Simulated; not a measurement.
# Collinear magnetic orders of YbBi2ClO4, part 2 of 2

Wanted: the moments of YbBi2ClO4 and the energy of each order that was tried.

Plane-wave spin-polarised DFT; first run at PBEsol with U = 6 eV on Yb f; each input names its own settings.

So far, largest site moment (μB): step 2 (order 1, typed as ferro +) 0.950; step 3 (order 2, typed as antiferro q=(0,1/2,0) +−) 0.948.

In doubt: couplings from runs with rigid moments are approximate, which bears on exchange couplings and what follows from them.

**4. Run 3 (antiferro q=(1/2,1/2,0) +−)**

Level of this step: PBEsol with U = 6 eV on Yb f; plane-wave spin-polarised DFT, collinear, default PAW files, self-consistent single point.

A self-consistent run from these starting moments shows which magnetic state they lead to.

To compare like with like, the orbital state of the lowest run so far is carried over.

This order needs a doubled cell of 16 atoms.

This run holds the same structure in another cell (a 3.827 → 7.654 Å, b 7.654 → 5.412 Å, γ 90.0 → 45.0°).

Contents of input.yaml:

```yaml
crystal:
  lattice:
    - [7.6542, 0.0, 0.0]
    - [3.8271, 3.8271, 0.0]
    - [0.0, 0.0, 8.856]
  atoms:
    - { symbol: Yb, position: [0.0, 0.0, 0.0], spin: 1.0 }
    - { symbol: Yb, position: [0.5, 0.0, 0.0], spin: -1.0 }
    - { symbol: Bi, position: [0.0, 0.5, 0.7194] }
    - { symbol: Bi, position: [0.5, 0.5, 0.7194] }
    - { symbol: Bi, position: [0.0, 0.5, 0.2806] }
    - { symbol: Bi, position: [0.5, 0.5, 0.2806] }
    - { symbol: Cl, position: [0.0, 0.0, 0.5] }
    - { symbol: Cl, position: [0.5, 0.0, 0.5] }
    - { symbol: O, position: [0.25, 0.0, 0.847] }
    - { symbol: O, position: [0.75, 0.0, 0.847] }
    - { symbol: O, position: [0.75, 0.5, 0.847] }
    - { symbol: O, position: [0.25, 0.5, 0.847] }
    - { symbol: O, position: [0.25, 0.0, 0.153] }
    - { symbol: O, position: [0.75, 0.0, 0.153] }
    - { symbol: O, position: [0.75, 0.5, 0.153] }
    - { symbol: O, position: [0.25, 0.5, 0.153] }
magnetization:
  spin_polarized: true
kpoints:
  mp_grid: { grid: [4, 8, 4] }
hamiltonian:
  xc: pbesol
  hubbard:
    occupation_matrices:
      a0_more:
        matrix:
          - [0.9979, 0.0, 0.0, 0.0, 0.0, 0.0, 0.0]
          - [0.0, 0.9978, 0.0, 0.0, 0.0, 0.0, 0.0]
          - [0.0, 0.0, 0.9978, 0.0, 0.0, 0.0, 0.0]
          - [0.0, 0.0, 0.0, 0.9968, 0.0, 0.0, 0.0]
          - [0.0, 0.0, 0.0, 0.0, 0.9979, 0.0, 0.0]
          - [0.0, 0.0, 0.0, 0.0, 0.0, 0.9979, 0.0]
          - [0.0, 0.0, 0.0, 0.0, 0.0, 0.0, 0.9979]
      a0_less:
        matrix:
          - [0.998, 0.0, 0.0, 0.0001, 0.0, 0.0, 0.0]
          - [0.0, 0.998, 0.0, 0.0, 0.0, 0.0, 0.0]
          - [0.0, 0.0, 0.998, 0.0, 0.0, 0.0, 0.0]
          - [0.0001, 0.0, 0.0, 0.0691, 0.0, 0.0, 0.0]
          - [0.0, 0.0, 0.0, 0.0, 0.998, 0.0, 0.0]
          - [0.0, 0.0, 0.0, 0.0, 0.0, 0.998, 0.0]
          - [0.0, 0.0, 0.0, 0.0, 0.0, 0.0, 0.998]
    sites:
      - { site: 0, l: f, u_eff: 6.0, starting_ns: [{ spin: up, occupation_matrix: a0_more }, { spin: down, occupation_matrix: a0_less }] }
      - { site: 1, l: f, u_eff: 6.0, starting_ns: [{ spin: up, occupation_matrix: a0_less }, { spin: down, occupation_matrix: a0_more }] }
scf:
  occupations: { method: fermi_dirac, width: 0.1 }
  lower_state_search: "off"
checkpoint:
  write: ground.run
  compress: false
  write_wavefunctions: false
  write_every: 100000
```

On the command line:

```
> dft run input.yaml --threads 8 --pin off --max-ram 15360MiB --backend cpu --events-out ev --progress --plain --runs-dir out
```

Numbers of over 12 decimals in the logs are rounded to 6 here.

The log of the run:

```text
[...]
Free energy (F): -82938.363915 eV
[...]
Internal energy: -82938.363431 eV  (E = F + TS)
E sigma→0 (E₀):  -82938.363673 eV
Entropy (-TS):   -0.000483 eV (-0.030 meV/atom)
Fermi energy:    10.420754 eV
[...]
--- Specified on-site occupations, and those of the state reported ---
  electrons in the specified blocks: 26.0822 specified, 26.0838 found
[...]
Occupation matrices written to <dir>
[key lines of the parts left out:]
SCF converged after 26 iterations
Magnetization: 0.0000 μB (85.0000 up, 85.0000 down)
```

Wall time 35 s (8 threads of Arm Neoverse V2, shared host); peak memory 2.5 GiB.

Site moment by atom:

```csv
atom,site moment (μB)
Yb1,0.948
Yb2,-0.948
Bi3,0.000
Bi4,0.000
Bi5,0.000
Bi6,0.000
Cl7,-0.002
Cl8,0.002
O9,0.000
O10,0.000
O11,0.000
O12,0.000
O13,0.000
O14,0.000
O15,0.000
O16,0.000
```

The run ends antiferromagnetic, with moments up to 0.948 μB, 0.0839 meV an atom below the first run in free energy.

**5. Order 4, typed as ferro +**

An open shell under U can end in several orbital states, so this order is run again from the occupation matrices of the lowest run so far.

Contents of input.yaml:

```yaml
crystal:
  lattice:
    - [3.8271, 0.0, 0.0]
    - [0.0, 3.8271, 0.0]
    - [0.0, 0.0, 8.856]
  atoms:
    - { symbol: Yb, position: [0.0, 0.0, 0.0], spin: 1.0 }
    - { symbol: Bi, position: [0.5, 0.5, 0.7194] }
    - { symbol: Bi, position: [0.5, 0.5, 0.2806] }
    - { symbol: Cl, position: [0.0, 0.0, 0.5] }
    - { symbol: O, position: [0.5, 0.0, 0.847] }
    - { symbol: O, position: [0.0, 0.5, 0.847] }
    - { symbol: O, position: [0.5, 0.0, 0.153] }
    - { symbol: O, position: [0.0, 0.5, 0.153] }
magnetization:
  spin_polarized: true
kpoints:
  mp_grid: { grid: [8, 8, 4] }
hamiltonian:
  xc: pbesol
  hubbard:
    occupation_matrices:
      a0_more:
        matrix:
          - [0.9979, 0.0, 0.0, 0.0, 0.0, 0.0, 0.0]
          - [0.0, 0.9978, 0.0, 0.0, 0.0, 0.0, 0.0]
          - [0.0, 0.0, 0.9978, 0.0, 0.0, 0.0, 0.0]
          - [0.0, 0.0, 0.0, 0.9968, 0.0, 0.0, 0.0]
          - [0.0, 0.0, 0.0, 0.0, 0.9979, 0.0, 0.0]
          - [0.0, 0.0, 0.0, 0.0, 0.0, 0.9979, 0.0]
          - [0.0, 0.0, 0.0, 0.0, 0.0, 0.0, 0.9979]
      a0_less:
        matrix:
          - [0.998, 0.0, 0.0, 0.0001, 0.0, 0.0, 0.0]
          - [0.0, 0.998, 0.0, 0.0, 0.0, 0.0, 0.0]
          - [0.0, 0.0, 0.998, 0.0, 0.0, 0.0, 0.0]
          - [0.0001, 0.0, 0.0, 0.0691, 0.0, 0.0, 0.0]
          - [0.0, 0.0, 0.0, 0.0, 0.998, 0.0, 0.0]
          - [0.0, 0.0, 0.0, 0.0, 0.0, 0.998, 0.0]
          - [0.0, 0.0, 0.0, 0.0, 0.0, 0.0, 0.998]
    sites:
      - { site: 0, l: f, u_eff: 6.0, starting_ns: [{ spin: up, occupation_matrix: a0_more }, { spin: down, occupation_matrix: a0_less }] }
scf:
  occupations: { method: fermi_dirac, width: 0.1 }
  lower_state_search: "off"
checkpoint:
  write: ground.run
  compress: false
  write_wavefunctions: false
  write_every: 100000
```

The log of the run:

```text
[...]
Crystal: 8 atoms, lattice volume = 129.711 Å³
Basis set: ecut = 420 eV, 2541 PW (Γ)
Bands: 52, of which v1, the nominal top of the filled ones, is band 43 counted from 1 (42 counted from 0)
Symmetry: 8 space group operations
k-points: 75 of 256
[...]
Starting moments: Σ|m| = 1 μB on 1 of 8 sites
[...]
Free energy (F): -41469.181287 eV
[...]
Internal energy: -41469.181027 eV  (E = F + TS)
E sigma→0 (E₀):  -41469.181157 eV
Entropy (-TS):   -0.000259 eV (-0.032 meV/atom)
Fermi energy:    10.425626 eV
[...]
--- Specified on-site occupations, and those of the state reported ---
  electrons in the specified blocks: 13.0411 specified, 13.0409 found
[...]
Occupation matrices written to <dir>
[key lines of the parts left out:]
SCF converged after 26 iterations
Magnetization: 0.9999 μB (42.9999 up, 42.0001 down)
```

The job ended after 30 s (8 threads; peak memory 1.3 GiB).

The run ends ferromagnetic, with moments up to 0.950 μB.

It ends on the same state as the earlier run of this order.

**6. The states side by side**

Lowest of the starts tried; no proof of the ground state. Ranking, by row:

```csv
typed order,final state,order kept,energy over the lowest (meV an atom),energy (meV a magnetic atom),largest moment (μB),net moment (μB a cell),atoms
"antiferro q=(0,1/2,0) +-",antiferromagnetic,yes,0,0,0.948,0,16
"antiferro q=(1/2,1/2,0) +-",antiferromagnetic,yes,0.069,0.554,0.948,0,16
ferro +,ferromagnetic,yes,0.153,1.224,0.95,1,8
```

**7. Against a Heisenberg model**

Couplings from a run on the lowest state (rigid moments), the nearest shells, then any above a tenth of the largest J:

```csv
pair,distance (Å),mean J (meV),range within the shell (meV)
Yb–Yb,3.83,-0.0973,0
Yb–Yb,5.41,-0.117,0
Yb–Yb,7.65,4.5e-5,0
Yb–Yb,8.56,-0.00181,0
Yb–Yb,8.86,-6.0e-5,0
Yb–Yb,9.65,5.0e-6,0
Yb–Yb,10.38,-2.8e-4,0
Yb–Yb,10.82,-0.00136,0
```

With E = −Σ J e·e over ordered pairs, summed pair by pair out to 11.48 Å, the orders cost (meV a magnetic atom):

```csv
typed order,self-consistent,from the couplings
"antiferro q=(0,1/2,0) +-",0.0,0.0
"antiferro q=(1/2,1/2,0) +-",0.6,0.5
ferro +,1.2,1.3
```

**8. Results**

* lowest state found: antiferromagnetic (typed antiferro q=(0,1/2,0) +−)
* largest site moment in that state: 0.948 μB
* net moment a cell in that state: 0 μB
* next state: antiferromagnetic, 0.554 meV a magnetic atom higher

What this shows: Of the runs that finished, the antiferromagnetic state from the start «antiferro q=(0,1/2,0) +−» lies lowest, with moments up to 0.948 μB, 0.55 meV a magnetic atom below the next, another antiferromagnetic state. The two lowest states lie so close that the mesh, the functional or spin–orbit coupling could swap them. The moments on Yb change by no more than 1 % between the orders, so they keep their size. The couplings rank the orders as the self-consistent runs do; the largest miss is 0.122 meV, on an order at 1.22 meV.

**Limits.** Only 3 distinct end states were reached, which is no proof of the ground state: further patterns and wavevectors are not in the ranking. The cell is a database entry; whether it is the phase that this substance takes at low temperature was not checked, so the results belong to this structure alone. The program's own search for lower states was off in the run that this rests on. Compounds of Ce, Sm and Yb can be of mixed valence; a U then imposes a local moment that the real crystal need not have. Open f shells have many stationary orbital fillings and no spin–orbit coupling acts here, so the state need not be the lowest and spin-only moments miss the orbital part.

[Logs and program files are shortened in this print: banners, set-up blocks, solver, clock and traceback lines can be left out without a mark of their own.]

[Logs are printed without paths, hosts, clocks, repeated set-up lines and the standing remarks that a program may print on its own settings, such as how far it seeks lower states.]

[Hosts, paths, dates, database ids (printed as entryN), source tags and the programs' standing remarks are cut or masked in the printed files.]

[Where a cell is said to come from a database of computed structures, the database is the Materials Project.]
